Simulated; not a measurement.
# Calculated records

```
! title: Monolayer VOF2: surface electronic structure
! method: DFT, r2SCAN+U, plane-wave PAW, default files, scalar-relativistic
! program: unnamed code
! settings of one run: cutoff 500 eV, 8×8×1 k-mesh, Fermi-Dirac occupations, smearing width 0.02 eV, collinear spin, photon energies (21.2, 40.8, 250, 1486.7, 9251.7) eV, gaussian fwhm 0.35 eV, lorentzian fwhm at zero 0.2 eV, sample temperature 20 K, light linear, emission gaussian fwhm 0.8 eV, emission angle 60 deg from the normal, DOS method Gaussian, spectral half width 0.15 eV, supercell matrix ([1, 0, 0], [0, 1, 0], [0, 0, 1]), primitive lattice ([3.731866, 0.0, 0.0], [0.0, 3.085137, 0.0], [0.0, 0.0, 17.495121]) Å, paw, starting moments 0 2 0 0 μB
! cost: 4 runs, 5.6 min in all on 2 threads of Intel Xeon 6975P-C (Granite Rapids), shared host (the runs of this entry)
! notes: The run is spin-polarised, with a total moment of 1.00 μB a cell (absolute 1.38). The program’s warnings: stability check not made, structure snapped to symmetry and xc potential rough in thin density. The affinity uses the Kohn–Sham gap, which is too small, so the true affinity is lower and the true ionisation potential usually higher.
! ionisation potential: 8.14 eV
! electron affinity (Kohn–Sham): 5.92 eV
CELL_PARAMETERS angstrom
3.73187 0.00000 0.00000
0.00000 3.08514 0.00000
0.00000 0.00000 17.49512
ATOMIC_POSITIONS crystal
F 0.52269 0.01978 0.56892
V 0.46083 0.51978 0.50000
O 0.02635 0.51978 0.50000
F 0.52269 0.01978 0.43108
```

[Logs are printed without paths, hosts, clocks, repeated set-up lines and the standing remarks that a program may print on its own settings, such as how far it seeks lower states.]

[Hosts, paths, dates, database ids (printed as entryN), source tags and the programs' standing remarks are cut or masked in the printed files.]

[Maps of the electrostatic potential energy from the program leave out the sawtooth potential of an applied field or a dipole correction, so their vacuum need not be flat; work functions include it.]
